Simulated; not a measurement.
**Charge state 0 of N_i (void) in SrO (Fm-3m)**

How does the lattice of SrO (Fm-3m) respond to N_i (void) at charge 0, and which states lie at the filling edge? The model is a cell of 54 host atoms with 1 N put in.

Program: an electronic-structure code. Level of theory: plane-wave PAW DFT, r2SCAN; relaxation and single points of a defect supercell. Results are calculated unless marked as measured.

### 1. Starting point

The cell holds 55 atoms: 27 Sr, 27 O and 1 N. Cell: a = 10.947 Å, b = 10.947 Å, c = 10.947 Å, α = 60.0°, β = 60.0°, γ = 60.0°. It derives from SrO (space group Fm-3m). Nearest the centre at fractional (0.250, 0.250, 0.917): N55 at 0.00 Å, O26 at 2.23 Å, Sr1 at 2.23 Å, Sr11 at 2.23 Å, O20 at 2.23 Å, Sr23 at 2.23 Å, O8 at 2.23 Å, O30 at 2.23 Å.

Structure file:

```xyz
55
Lattice="0.0000 7.7404 7.7404 7.7404 0.0000 7.7404 7.7404 7.7404 0.0000" Properties=species:S:1:pos:R:3 pbc="T T T"
Sr    2.5801    2.5801    2.5801
O     0.0000    0.0000    0.0000
Sr    5.1603    5.1603    2.5801
O     2.5801    2.5801    0.0000
Sr    7.7404    7.7404    2.5801
O     5.1603    5.1603    0.0000
Sr    5.1603    2.5801    5.1603
O     2.5801    0.0000    2.5801
Sr    7.7404    5.1603    5.1603
O     5.1603    2.5801    2.5801
Sr   10.3205    7.7404    5.1603
O     7.7404    5.1603    2.5801
Sr    7.7404    2.5801    7.7404
O     5.1603    0.0000    5.1603
Sr   10.3205    5.1603    7.7404
O     7.7404    2.5801    5.1603
Sr   12.9007    7.7404    7.7404
O    10.3205    5.1603    5.1603
Sr    2.5801    5.1603    5.1603
O     0.0000    2.5801    2.5801
Sr    5.1603    7.7404    5.1603
O     2.5801    5.1603    2.5801
Sr    7.7404   10.3205    5.1603
O     5.1603    7.7404    2.5801
Sr    5.1603    5.1603    7.7404
O     2.5801    2.5801    5.1603
Sr    7.7404    7.7404    7.7404
O     5.1603    5.1603    5.1603
Sr   10.3205   10.3205    7.7404
O     7.7404    7.7404    5.1603
Sr    7.7404    5.1603   10.3205
O     5.1603    2.5801    7.7404
Sr   10.3205    7.7404   10.3205
O     7.7404    5.1603    7.7404
Sr   12.9007   10.3205   10.3205
O    10.3205    7.7404    7.7404
Sr    2.5801    7.7404    7.7404
O     0.0000    5.1603    5.1603
Sr    5.1603   10.3205    7.7404
O     2.5801    7.7404    5.1603
Sr    7.7404   12.9007    7.7404
O     5.1603   10.3205    5.1603
Sr    5.1603    7.7404   10.3205
O     2.5801    5.1603    7.7404
Sr    7.7404   10.3205   10.3205
O     5.1603    7.7404    7.7404
Sr   10.3205   12.9007   10.3205
O     7.7404   10.3205    7.7404
Sr    7.7404    7.7404   12.9007
O     5.1603    5.1603   10.3205
Sr   10.3205   10.3205   12.9007
O     7.7404    7.7404   10.3205
Sr   12.9007   12.9007   12.9007
O    10.3205   10.3205   10.3205
N     9.0305    9.0305    3.8702
```

Known beforehand: the electronic dielectric constant, 3.86, and the static one, 21.43, computed on the host (DFPT, PBEsol, on the r2SCAN cell), and a cell off the functional's own equilibrium shifts the ionic part.

The cell's shortest repeat is 10.9 Å.

The total moment is held at 1 μB.

### 2. Geometry, r2SCAN

Random displacements of about 0.05 Å break the site symmetry at the start, so that the relaxation can reach a distorted minimum if there is one. Forces are taken at one point at (¼, ¼, ¼). The electron count is odd, so at least one spin is unpaired; this run locks the moment at 1 μB.

Input file q0_M1.relax/input.yaml:

```yaml
crystal:
  lattice:
    - [0.0, 2.58013597, 2.58013597]
    - [2.58013597, 0.0, 2.58013597]
    - [2.58013597, 2.58013597, 0.0]
  atoms:
    - { symbol: Sr, position: [0.5, 0.5, 0.5] }
    - { symbol: O, position: [0.0, 0.0, 0.0] }
  supercell: [3, 3, 3]
  defects: [{ interstitial: { symbol: "N", position: [0.25, 0.25, 0.916667] } }]
basis:
  ecutwfc: 500
  xc_grid: 2
hamiltonian:
  xc: r2scan
  pseudopotentials: { kind: paw, paw: { folder: soft_1 } }
kpoints:
  mp_grid: { grid: [1, 1, 1], shift: [0.25, 0.25, 0.25] }
magnetization:
  spin_polarized: true
  initial_magnetization: 1
  spin_locking: { lock_magnetization: hard }
scf:
  occupations: { method: fixed }
  max_iter: 80
output:
  forces: true
  charged_corrections: { epsilon: 3.86, static_epsilon: 21.43 }
relax:
  f_tol: 0.02
  max_steps: 80
  random_displacement: { amplitude: 0.05, seed: 3369 }
checkpoint:
  write: "../q0_M1.relax.run"
  compress: false
  write_wavefunctions: true
  write_every: 100000
```

On the command line:

```
dft run input.yaml --threads 4 --pin off --max-ram 15073MiB --backend cpu --events-out ev --progress --plain --runs-dir out
```

Numbers of over 12 decimals in the logs are rounded to 6 here.

Log:

```text
[... repeated set-up lines and file paths are left out, and long positions are rounded to six places ...]
Warning: This run holds its total moment fixed (magnetization.spin_locking.lock_magnetization: hard) and mixes its density by anderson or broyden (scf.mixing.algorithm, typed or taken by auto). [...]
Engine: dft, aarch64-unknown-linux-gnu
Pseudopotentials: kind: paw
Pseudopotential: Sr, paw, valence charge 10, recommended cutoff 500 eV (meta_gga), soft_1/Sr.paw
Pseudopotential: O, paw, valence charge 6, recommended cutoff 500 eV (meta_gga), soft_1/O.paw
Pseudopotential: N, paw, valence charge 5, recommended cutoff 500 eV (meta_gga), soft_1/N.paw
Functional definition: r2SCAN
  parameter k0 = 0.174
  parameter k1 = 0.065
  parameter a1 = 4.9479
  exchange = r2scan_x(k0 = k0, k1 = k1, a1 = a1)
  correlation = r2scan_c
Crystal: 55 atoms, lattice volume = 927.516 Å³
Basis set: ecut = 500 eV, 23505 PW (Γ), exchange–correlation on 160×160×160 points (8 copies of the dense FFT grid, shifted against one another)
Bands: 274, of which v1, the nominal top of the filled ones, is band 219 counted from 1 (218 counted from 0)
Symmetry: 1 space group operations
k-points: 1
Non-local potential: Sr, projectors of the file, l = 0: 3, l = 1: 2, l = 2: 2
Non-local potential: O, projectors of the file, l = 0: 2, l = 1: 2, l = 2: 1
Non-local potential: N, projectors of the file, l = 0: 2, l = 1: 2, l = 2: 1
PAW form: soft (Blöchl's): semilocal exchange-correlation on the pseudo side does not see the compensation charge
PAW frozen core: Sr, regenerated for the run's functional (the file was generated under x = pbe(κ = 0.804, μ = 0.219515), c = pbe(β = 0.066725))
PAW frozen core: O, regenerated for the run's functional (the file was generated under x = pbe(κ = 0.804, μ = 0.219515), c = pbe(β = 0.066725))
PAW frozen core: N, regenerated for the run's functional (the file was generated under x = pbe(κ = 0.804, μ = 0.219515), c = pbe(β = 0.066725))
PAW one-centre angular grid: Sr, 302 points (default); XC on 160 Gauss nodes
PAW one-centre angular grid: O, 302 points (default); XC on 160 Gauss nodes
PAW one-centre angular grid: N, 302 points (default); XC on 160 Gauss nodes
Initial density: superposition of atomic densities (chi_scale 0.1, normalization cell, long waves kept (reshape's long-wave potential 0.17 eV rms))
Starting moments: Σ|m| = 1 μB on 55 of 55 sites
Initial wavefunctions: pseudopotential atomic-orbital guess
Functional: x = r2scan, c = r2scan; τ floored in thin density (d = 2e-4 eV/Å³)
SCF iter   1: F=—  HF=-111808.348910 eV  |F-HF|=—  |Δ(HF+E_count)|=         —  Δρ=4.09e-2 (↑3.96e-2 ↓4.09e-2)  dr2=5.05e1  dr2_τ=5.90e-1  dr2_m=2.29e-1  M=1.000 μB ∫|m|=1.076 μB  β_m=1.20  ethr=3.10e-3  ⟨swp⟩=7.0  Hψ=1960  notcnv=0  defer=110
preconditioner: auto → Resta (q_TF=auto, 2.407 Å⁻¹)  ε∞=3.2  [insulator: Δε(μ)=0.332 eV  Ē_g=16.036 eV  n_scr=228 (ndim 8)  ℏωp=23.9 eV  f_vac=0.000  ε∞_Penn≈3.2]
spin=Collinear: Resta preconditioning applied to the charge; magnetization (m = ρ↑ − ρ↓) channel mixes plain (no charge-response kernel on spin).
SCF iter   2: F=—  HF=-111805.063381 eV  |F-HF|=—  |Δ(HF+E_count)|=    3.29e0  Δρ=1.79e-2 (↑1.74e-2 ↓1.79e-2)  dr2=1.12e1  dr2_τ=2.52e-1  dr2_m=6.38e-2  M=1.000 μB ∫|m|=1.323 μB  β_m=1.20  ethr=3.10e-3  ⟨swp⟩=5.0  Hψ=1586  notcnv=0  defer=108  κ⁻¹=1.0e0(r=1)
SCF iter   3: F=—  HF=-111805.387306 eV  |F-HF|=—  |Δ(HF+E_count)|=   3.24e-1  Δρ=1.17e-2 (↑1.16e-2 ↓1.17e-2)  dr2=5.38e0  dr2_τ=4.86e-2  dr2_m=1.26e-2  M=1.000 μB ∫|m|=1.284 μB  β_m=1.20  ethr=2.57e-3  ⟨swp⟩=5.0  Hψ=809  notcnv=0  defer=106  κ⁻¹=6.1e-2(r=2)
SCF iter   4: F=—  HF=-111806.696569 eV  |F-HF|=—  |Δ(HF+E_count)|=    1.31e0  Δρ=9.50e-3 (↑9.50e-3 ↓8.65e-3)  dr2=2.20e0  dr2_τ=2.87e-2  dr2_m=2.02e-1  M=1.000 μB ∫|m|=1.642 μB  β_m=1.20  ethr=1.23e-3  ⟨swp⟩=2.5  Hψ=695  notcnv=0  defer=105  κ⁻¹=3.5e-2(r=3)
SCF iter   5: F=—  HF=-111807.049276 eV  |F-HF|=—  |Δ(HF+E_count)|=   3.53e-1  Δρ=5.86e-3 (↑5.86e-3 ↓5.41e-3)  dr2=9.96e-1  dr2_τ=1.49e-2  dr2_m=2.01e-2  M=1.000 μB ∫|m|=1.786 μB  β_m=1.20  ethr=5.04e-4  ⟨swp⟩=4.0  Hψ=912  notcnv=0  defer=106  κ⁻¹=1.7e-2(r=4)
SCF iter   6: F=—  HF=-111807.211892 eV  |F-HF|=—  |Δ(HF+E_count)|=   1.63e-1  Δρ=3.68e-3 (↑3.54e-3 ↓3.68e-3)  dr2=2.41e-1  dr2_τ=3.96e-3  dr2_m=1.04e-2  M=1.000 μB ∫|m|=1.863 μB  β_m=1.20  ethr=2.28e-4  ⟨swp⟩=4.0  Hψ=918  notcnv=0  defer=107  κ⁻¹=3.1e-3(r=5)
SCF iter   7: F=—  HF=-111807.384824 eV  |F-HF|=—  |Δ(HF+E_count)|=   1.73e-1  Δρ=1.92e-3 (↑1.92e-3 ↓1.85e-3)  dr2=1.01e-1  dr2_τ=1.48e-3  dr2_m=1.07e-3  M=1.000 μB ∫|m|=1.802 μB  β_m=1.20  ethr=5.51e-5  ⟨swp⟩=4.0  Hψ=913  notcnv=0  defer=107  κ⁻¹=1.3e-3(r=6)
SCF iter   8: F=—  HF=-111807.392078 eV  |F-HF|=—  |Δ(HF+E_count)|=   7.25e-3  Δρ=7.03e-4 (↑7.03e-4 ↓5.86e-4)  dr2=9.82e-3  dr2_τ=2.11e-4  dr2_m=4.38e-4  M=1.000 μB ∫|m|=1.829 μB  β_m=1.20  ethr=2.31e-5  ⟨swp⟩=4.5  Hψ=852  notcnv=0  defer=107  κ⁻¹=3.6e-4(r=7)
SCF iter   9: F=—  HF=-111807.398578 eV  |F-HF|=—  |Δ(HF+E_count)|=   6.50e-3  Δρ=4.08e-4 (↑3.93e-4 ↓4.08e-4)  dr2=2.72e-3  dr2_τ=6.22e-5  dr2_m=2.72e-4  M=1.000 μB ∫|m|=1.841 μB  β_m=1.20  ethr=2.25e-6  ⟨swp⟩=4.0  Hψ=1042  notcnv=0  defer=107  κ⁻¹=3.1e-5(r=8)
SCF iter  10: F=—  HF=-111807.402107 eV  |F-HF|=—  |Δ(HF+E_count)|=   3.53e-3  Δρ=2.96e-4 (↑2.68e-4 ↓2.96e-4)  dr2=8.03e-4  dr2_τ=2.47e-5  dr2_m=3.09e-4  M=1.000 μB ∫|m|=1.854 μB  β_m=1.20  ethr=6.22e-7  ⟨swp⟩=3.0  Hψ=1008  notcnv=0  defer=107  κ⁻¹=6.9e-5(r=8)
SCF iter  11: F=—  HF=-111807.404969 eV  |F-HF|=—  |Δ(HF+E_count)|=   2.86e-3  Δρ=2.37e-4 (↑2.22e-4 ↓2.37e-4)  dr2=2.96e-4  dr2_τ=1.07e-5  dr2_m=2.78e-4  M=1.000 μB ∫|m|=1.877 μB  β_m=1.20  ethr=1.84e-7  ⟨swp⟩=4.0  Hψ=1021  notcnv=0  defer=107  κ⁻¹=1.4e-5(r=8)
SCF iter  12: F=—  HF=-111807.406691 eV  |F-HF|=—  |Δ(HF+E_count)|=   1.72e-3  Δρ=2.40e-4 (↑2.40e-4 ↓2.09e-4)  dr2=2.82e-4  dr2_τ=9.58e-6  dr2_m=2.71e-4  M=1.000 μB ∫|m|=1.894 μB  β_m=1.20  ethr=6.77e-8  ⟨swp⟩=4.0  Hψ=1183  notcnv=0  defer=107  κ⁻¹=9.5e-6(r=8)
SCF iter  13: F=—  HF=-111807.407715 eV  |F-HF|=—  |Δ(HF+E_count)|=   1.02e-3  Δρ=2.41e-4 (↑2.41e-4 ↓2.00e-4)  dr2=2.66e-4  dr2_τ=9.17e-6  dr2_m=2.64e-4  M=1.000 μB ∫|m|=1.905 μB  β_m=1.20  ethr=6.45e-8  ⟨swp⟩=4.0  Hψ=1010  notcnv=0  defer=107  κ⁻¹=2.5e-6(r=8)
SCF iter  14: F=—  HF=-111807.412585 eV  |F-HF|=—  |Δ(HF+E_count)|=   4.87e-3  Δρ=2.48e-4 (↑2.48e-4 ↓1.68e-4)  dr2=2.61e-4  dr2_τ=7.38e-6  dr2_m=2.32e-4  M=1.000 μB ∫|m|=1.961 μB  β_m=1.20  ethr=6.08e-8  ⟨swp⟩=5.0  Hψ=1408  notcnv=0  defer=107  κ⁻¹=5.8e-6(r=8)
[...]
relax step  24: F+E_penalty+E_count = -111811.84770408 eV  Δ(F+E_penalty+E_count) = +2.698e-2 eV  max|allowed force component| = 1.268e0 eV/Å  Δτ_max = 0.1242 Å  (11 SCF iters, rejected (line search))
relax step  25: F+E_penalty+E_count = -111811.87426936 eV  Δ(F+E_penalty+E_count) = +4.124e-4 eV  max|allowed force component| = 5.594e-2 eV/Å  Δτ_max = 0.0057 Å  (11 SCF iters, rejected (line search))
SCF iter   1: F=—  HF=-111811.871990 eV  |F-HF|=—  |Δ(HF+E_count)|=         —  Δρ=2.57e-4 (↑2.39e-4 ↓2.57e-4)  dr2=9.08e-4  dr2_τ=1.54e-3  dr2_m=1.82e-4  M=1.000 μB ∫|m|=1.136 μB  β_m=1.20  ethr=1.52e-6  ⟨swp⟩=5.5  Hψ=1303  notcnv=0  defer=107
SCF iter   2: F=—  HF=-111811.872930 eV  |F-HF|=—  |Δ(HF+E_count)|=   9.39e-4  Δρ=1.26e-4 (↑1.26e-4 ↓1.19e-4)  dr2=2.69e-4  dr2_τ=5.83e-6  dr2_m=3.70e-6  M=1.000 μB ∫|m|=1.136 μB  β_m=1.20  ethr=2.08e-7  ⟨swp⟩=3.0  Hψ=1189  notcnv=0  defer=107  κ⁻¹=1.0e0(r=1)
SCF iter   3: F=—  HF=-111811.872897 eV  |F-HF|=—  |Δ(HF+E_count)|=   3.27e-5  Δρ=7.84e-5 (↑7.84e-5 ↓7.81e-5)  dr2=1.03e-4  dr2_τ=1.69e-6  dr2_m=2.07e-7  M=1.000 μB ∫|m|=1.136 μB  β_m=1.20  ethr=6.15e-8  ⟨swp⟩=2.5  Hψ=832  notcnv=0  defer=106  κ⁻¹=2.6e-2(r=2)
SCF iter   4: F=—  HF=-111811.872926 eV  |F-HF|=—  |Δ(HF+E_count)|=   2.86e-5  Δρ=3.09e-5 (↑3.09e-5 ↓3.03e-5)  dr2=1.61e-5  dr2_τ=3.15e-7  dr2_m=1.64e-7  M=1.000 μB ∫|m|=1.136 μB  β_m=1.20  ethr=2.36e-8  ⟨swp⟩=2.0  Hψ=831  notcnv=0  defer=100  κ⁻¹=4.5e-3(r=3)
SCF iter   5: F=—  HF=-111811.874729 eV  |F-HF|=—  |Δ(HF+E_count)|=   1.80e-3  Δρ=1.09e-5 (↑1.09e-5 ↓1.04e-5)  dr2=2.84e-6  dr2_τ=3.84e-8  dr2_m=4.15e-8  M=1.000 μB ∫|m|=1.136 μB  β_m=1.20  ethr=3.68e-9  ⟨swp⟩=2.5  Hψ=832  notcnv=0  defer=100  κ⁻¹=7.6e-4(r=4)
SCF iter   6: F=—  HF=-111811.874730 eV  |F-HF|=—  |Δ(HF+E_count)|=   6.64e-7  Δρ=5.87e-6 (↑5.54e-6 ↓5.87e-6)  dr2=9.39e-7  dr2_τ=1.15e-8  dr2_m=9.52e-9  M=1.000 μB ∫|m|=1.136 μB  β_m=1.20  ethr=6.51e-10  ⟨swp⟩=2.0  Hψ=831  notcnv=0  defer=100  κ⁻¹=2.2e-4(r=5)
SCF iter   7: F=—  HF=-111811.874730 eV  |F-HF|=—  |Δ(HF+E_count)|=   2.19e-7  Δρ=2.22e-6 (↑1.95e-6 ↓2.22e-6)  dr2=6.93e-8  dr2_τ=1.88e-9  dr2_m=2.44e-9  M=1.000 μB ∫|m|=1.136 μB  β_m=1.20  ethr=2.29e-11  ⟨swp⟩=3.0  Hψ=2262  notcnv=0  κ⁻¹=1.9e-5(r=6)
SCF iter   8: F=-111811.874730 eV  HF=-111811.874730 eV  |F-HF|=1.38e-8  |Δ(HF+E_count)|=   2.91e-8  Δρ=1.36e-6 (↑1.36e-6 ↓1.35e-6)  dr2=2.36e-8  dr2_τ=6.26e-10  dr2_m=7.97e-11  M=1.000 μB ∫|m|=1.136 μB  ethr=1.59e-11  ⟨swp⟩=4.0  Hψ=1464  notcnv=0
SCF 26 converged in 8 iterations: F = -111811.874730 eV  dr2 = 2.36e-8
relax step  26: F+E_penalty+E_count = -111811.87472993 eV  Δ(F+E_penalty+E_count) = -4.818e-5 eV  max|allowed force component| = 8.730e-3 eV/Å  Δτ_max = 0.0014 Å  (8 SCF iters, accepted)
NSCF: frozen V_eff on 1 k-points
the band table was solved once a step of the walk had ended and its energy, with any forces and stress, was formed, with the checks that follow a solve (2847 applications of the Hamiltonian). They found nothing against the state; [...]
iter 1 solved again at ethr=5.41e-12 eV; its pass at ethr=3.10e-3 eV (dr2=2.36e-8 eV) is discarded
SCF iter   1: F=—  HF=-111811.874730 eV  |F-HF|=—  |Δ(HF+E_count)|=         —  Δρ=1.36e-6 (↑1.36e-6 ↓1.35e-6)  dr2=2.35e-8  dr2_τ=6.27e-10  dr2_m=8.04e-11  M=1.000 μB ∫|m|=1.136 μB  β_m=1.20  ethr=5.41e-12  ⟨swp⟩=2.0  Hψ=1682  notcnv=0
SCF iter   2: F=-111811.874730 eV  HF=-111811.874730 eV  |F-HF|=8.27e-9  |Δ(HF+E_count)|=   7.26e-9  Δρ=9.83e-7 (↑9.83e-7 ↓9.83e-7)  dr2=1.34e-8  dr2_τ=3.30e-10  dr2_m=3.44e-12  M=1.000 μB ∫|m|=1.136 μB  ethr=5.39e-12  ⟨swp⟩=3.0  Hψ=997  notcnv=0
SCF 27 converged in 2 iterations: F = -111811.874730 eV  dr2 = 1.34e-8
NSCF: frozen V_eff on 1 k-points
the band table was solved once a step of the walk had ended and its energy, with any forces and stress, was formed, with the checks that follow a solve (1928 applications of the Hamiltonian). They found nothing against the state; [...]
SCF converged after 2 iterations
Stability not checked: this state was not tested for a lower state beside it, because the mixer in use, unlike msr1, does not test its closes by its own steps (another_mixer; see scf.mixing.algorithm and scf.lower_state_search)
Magnetization: 1.0000 μB (219.0000 up, 218.0000 down)
Absolute magnetization: 1.1353 μB (∫|ρ↑−ρ↓|, with the PAW one-centre terms)
Spin contamination: 0.0070 ħ² per cell (⟨S²⟩ above its minimum at these occupations)
Per-site moments (μB) at R_I (Å): [(-0.00263904, 1.065379), (0.00768707, 1.058172), (-8.929465913432689e-5, 1.046946), [... 52 left out ...]
Free energy (F): -111811.874730 eV
Harris-Foulkes:  -111811.874730 eV  (|F-HF|=8.27e-9)
Internal energy: -111811.874730 eV  (E = F + TS)
E sigma→0 (E₀):  -111811.874730 eV
Fermi energy:    8.800306 (↑ 8.471617, ↓ 8.800306) eV
--- Per-component energies (eV) ---
  E_band       = -1893.883304
  E_kinetic    = 11091.518198
  E_local      = -24131.047415  (includes V_loc(G=0)·N_el)
  E_nonlocal   = 7712.732619
  E_hartree    = 6467.037328
  E_xc         = -6489.321816
  E_vxc        = -7533.240779  (∫ρ·V_xc dr)
  E_paw        = -77790.719346  (= ΣΔE_a)
  E_vpaw       = -2399.609702  (= ΣTr[D̂ρ^β])
  E_aug_tail   = 0.007449  (compensation charges beyond the density's cutoff)
  E_vtau       = 431.681347  (kinetic-family band-sum trace: ∫τ·v_τ [+ j·A + Jᵃ·Aᵃ] dr)
  E_ewald      = -28667.246793
  E_core_change = -4.834953  (= ΣΔE_core)
  E_smearing   = -0.000000  (= −TS)
  E_closure    = 0.000000  (closes the sum)
  Σ components = -111811.874730   (vs F -111811.874730, Δ=0.00e0)
--- Forces (eV/Å), atoms counted from 1 ---
  atom   1  Sr    -0.00394256    -0.00012215     0.00093608
  atom   2  O      0.00056353     0.00113456     0.00085981
  [... 2 atoms left out ...]
  atom   5  Sr     0.00029215     0.00065151    -0.00044628
  [... 2 atoms left out ...]
  atom   8  O     -0.00006477     0.00039157    -0.00023246
  [... 1 atom left out ...]
  atom  10  O      0.00223447     0.00021846     0.00040710
  atom  11  Sr    -0.00095547     0.00045507     0.00040017
  [... 8 atoms left out ...]
  atom  20  O     -0.00059064    -0.00875981     0.00859191
  [... 2 atoms left out ...]
  atom  23  Sr     0.00052521    -0.00071964    -0.00073499
  [... 2 atoms left out ...]
  atom  26  O      0.00069358    -0.00028222    -0.00026863
  [... 3 atoms left out ...]
  atom  30  O      0.00052262    -0.00069477     0.00213212
  [... 24 atoms left out ...]
  atom  55  N      0.00087441     0.00843433    -0.00666204
  max |Σ_I F_I| component: 1.16e-2 eV/Å
--- Band table (eV) ---
  k-point 0 ↑: bands = ["-25.7777", "-25.7441", "-25.7177", "-25.7133", [... 266 left out ...] "15.6412", "15.7973", "15.8503", "15.9399"]
  k-point 0 ↓: bands = ["-25.7750", "-25.7381", "-25.7190", "-25.7138", [... 266 left out ...] "15.6503", "15.8163", "15.8743", "15.9840"]
--- Relaxed structure (26 steps of the walk, 21 accepted, 0 SCFs on fresh bases) ---
  F+E_penalty+E_count = -111811.87472993 eV   max|allowed force component| = 8.730e-3 eV/Å
  atoms:
    - { symbol: Sr, position: [0.168708, 0.167444, 0.162600] }
    - { symbol: O, position: [-0.002393, 0.006050, -0.002329] }
    [... 2 atoms left out ...]
    - { symbol: Sr, position: [0.148299, 0.189983, 0.813607] }
    [... 2 atoms left out ...]
    - { symbol: O, position: [-0.008230, 0.343507, -0.003003] }
    [... 1 atom left out ...]
    - { symbol: O, position: [0.001573, 0.335447, 0.328262] }
    - { symbol: Sr, position: [0.165442, 0.502536, 0.832062] }
    [... 8 atoms left out ...]
    - { symbol: O, position: [0.347400, -0.058358, 0.061846] }
    [... 2 atoms left out ...]
    - { symbol: Sr, position: [0.506331, 0.180517, 0.823293] }
    [... 2 atoms left out ...]
    - { symbol: O, position: [0.334043, 0.338575, -0.001609] }
    [... 3 atoms left out ...]
    - { symbol: O, position: [0.330948, 0.344483, 0.659264] }
    [... 24 atoms left out ...]
    - { symbol: N, position: [0.315590, 0.059823, 0.943877] }
```

Elapsed: 22 min, on 4 threads of Arm Neoverse V2, shared host; peak memory 3.9 GiB.

Relaxation path (22 of 26):

```tsv
step	energy less that of the first step (eV)	largest force component (eV/Å)
1	0.0000	1.2876
2	-0.6305	0.9185
3	-1.4242	1.1036
5	-2.8884	1.7675
6	-3.0986	2.7388
7	-3.4872	0.6768
8	-3.6881	0.7295
9	-3.9052	0.9890
11	-4.4084	0.3548
12	-4.3904	0.5821
13	-4.3941	0.5614
14	-4.4278	0.0534
15	-4.4282	0.0733
16	-4.4285	0.0256
18	-4.4288	0.0194
19	-4.4287	0.0890
20	-4.4288	0.0231
21	-4.4290	0.0605
22	-4.4293	0.0105
24	-4.4023	1.2680
25	-4.4289	0.0559
26	-4.4294	0.0087
```

Relaxation steps 12, 13, 19, 24, 25 were tried and not accepted.

The atoms that moved most (Å, from the sites as typed, ahead of the random displacement, the mean shift of all atoms taken out):

```tsv
atom	dx	dy	dz	length
N55	-1.267	0.717	-0.967	1.748
O20	0.022	0.586	-0.345	0.681
Sr5	0.022	-0.296	0.036	0.299
Sr31	0.024	0.267	0.032	0.270
Sr23	0.024	-0.030	0.154	0.159
O12	0.024	-0.127	0.017	0.130
Sr13	0.024	-0.038	-0.114	0.122
O30	0.024	-0.077	0.065	0.104
```

The largest force component ends at 0.0087 eV/Å, within the tolerance of 0.02 eV/Å. The energy fell by 4.43 eV, counted from the randomly displaced start.

Neighbours of N55 at the end:

```tsv
atom	distance (Å)
O20	1.338
Sr5	2.321
Sr23	2.471
Sr35	2.604
Sr1	2.604
Sr13	3.064
O30	3.120
O8	3.359
O24	3.359
```

Among the atoms that came to bonding distance: O20–N55 1.34 Å (from 2.23).

(Part 1 of 2 ends here.)

[Logs are printed without paths, hosts, clocks, repeated set-up lines and the standing remarks that a program may print on its own settings, such as how far it seeks lower states.]

[Hosts, paths, dates, database ids (printed as entryN), source tags and the programs' standing remarks are cut or masked in the printed files.]

[A defect's name tells the site on which it was built; relaxed atoms can leave that site.]

[For some hosts the program warned that the k-mesh of the response run may be too coarse for force constants and the static dielectric constant; such warnings are not shown here.]
